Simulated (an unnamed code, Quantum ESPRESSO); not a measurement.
## Calcium: heat capacity C_V against temperature, fitted and tested on a withheld row

This is not the structure that Ca takes at ambient pressure and room temperature (fcc); it is a model or a phase of other conditions.

The database entry behind the starting cell lists a temperature of 740 K, so it need not match the best structure at ambient conditions.

System: Calcium, 1 Ca in the cell, space group Im-3m. Cell as run: a = 3.660, b = 3.660, c = 3.660 Å, angles 70.5, 109.5, 70.5°, 1 atoms.

Method: DFT LDA, scalar-relativistic, plane waves, PseudoDojo norm-conserving pseudopotentials (Quantum ESPRESSO 7.5). Settings shared by all rows: cutoff 72 Ry, 12×12×12 k-mesh, Marzari-Vanderbilt occupations, smearing width 0.02 Ry, 4×4×4 q-mesh, acoustic sum rule “crystal”, DOS mesh 15×15×15. λ is 0.24 by Gaussian broadening on the dense mesh and 0.23 by the unnamed code's sums without a broadening; neither is converged in the meshes. These are harmonic frequencies at zero temperature: anharmonic shifts and linewidths and thermal expansion are left out.

Harmonic thermodynamic functions per atom, summed over the density of states scaled to three modes an atom; melting is ignored.

Results; the value marked ? is withheld:

| temperature (K) | heat capacity C_V (J/mol-atom/K) |
| --- | --- |
| 0 | 0.00 |
| 50 | 11.19 |
| 100 | 19.61 |
| 200 | 23.41 |
| 300 | 24.24 |
| 400 | 24.55 |
| 500 | ? |
| 600 | 24.77 |
| 700 | 24.82 |
| 800 | 24.84 |
| 900 | 24.87 |
| 1000 | 24.88 |

Q: Choose a law, fit it, and give the withheld heat capacity C_V (temperature = 500 K).

**Law.** At high temperature the harmonic heat capacity approaches 3R as C_V = 3R (1 − Θ²/20T² + b/T⁴), a parabola in 1/T², with Θ the second-moment Debye temperature. Only rows above 0.85 × 3R are used. In symbols, C_V = c0 + c1 w + c2 w², w = 10⁴/T², with heat capacity C_V in J/mol-atom/K.

**Fit.** Least squares on 8 rows gives c0 = 24.9475, c1 = -6.4946 and c2 = 1.3722.

| temperature (K) | w | computed | fit | computed − fit |
| --- | --- | --- | --- | --- |
| 200 | 0.25 | 23.41 | 23.410 | 0.000 |
| 300 | 0.11111 | 24.24 | 24.243 | -0.003 |
| 400 | 0.0625 | 24.55 | 24.547 | 0.003 |
| 600 | 0.027778 | 24.77 | 24.768 | 0.002 |
| 700 | 0.020408 | 24.82 | 24.816 | 0.004 |
| 800 | 0.015625 | 24.84 | 24.846 | -0.006 |
| 900 | 0.012346 | 24.87 | 24.868 | 0.002 |
| 1000 | 0.01 | 24.88 | 24.883 | -0.003 |

The intercept, 24.95, stands against 3R = 24.94 J/(mol K). From the linear term, Θ = √(−20 × 10⁴ c1 / c0) = 228 K.

**Prediction.** At temperature = 500 K, w = 0.04, so the law predicts 24.690 J/mol-atom/K. The computed value is 24.69 J/mol-atom/K, within one unit of its last digit of the prediction. The row lies between fitted rows, so this is an interpolation. The miss is of the size of the rounding of the printed values.

Measured cost of this study's runs, whether or not they are used above (LDA, Ca, 1 atom, k-mesh 12×12×12, cutoff 72 Ry, q-mesh 4×4×4), on shared hosts:

| program | run | hardware | wall time |
| --- | --- | --- | --- |
| Quantum ESPRESSO's ph.x | phonons by linear response | 4 MPI ranks of Intel Xeon Platinum 8488C (Sapphire Rapids) | 28 min |
| Quantum ESPRESSO's matdyn.x | phonon density of states, Eliashberg function | 1 thread of Intel Xeon Platinum 8488C (Sapphire Rapids) | 4.4 s |

Each time is that of one step. Some steps read the files of earlier runs, which need not all be listed here.

[Hosts, paths, dates, database ids (printed as entryN), source tags and the programs' standing remarks are cut or masked in the printed files.]
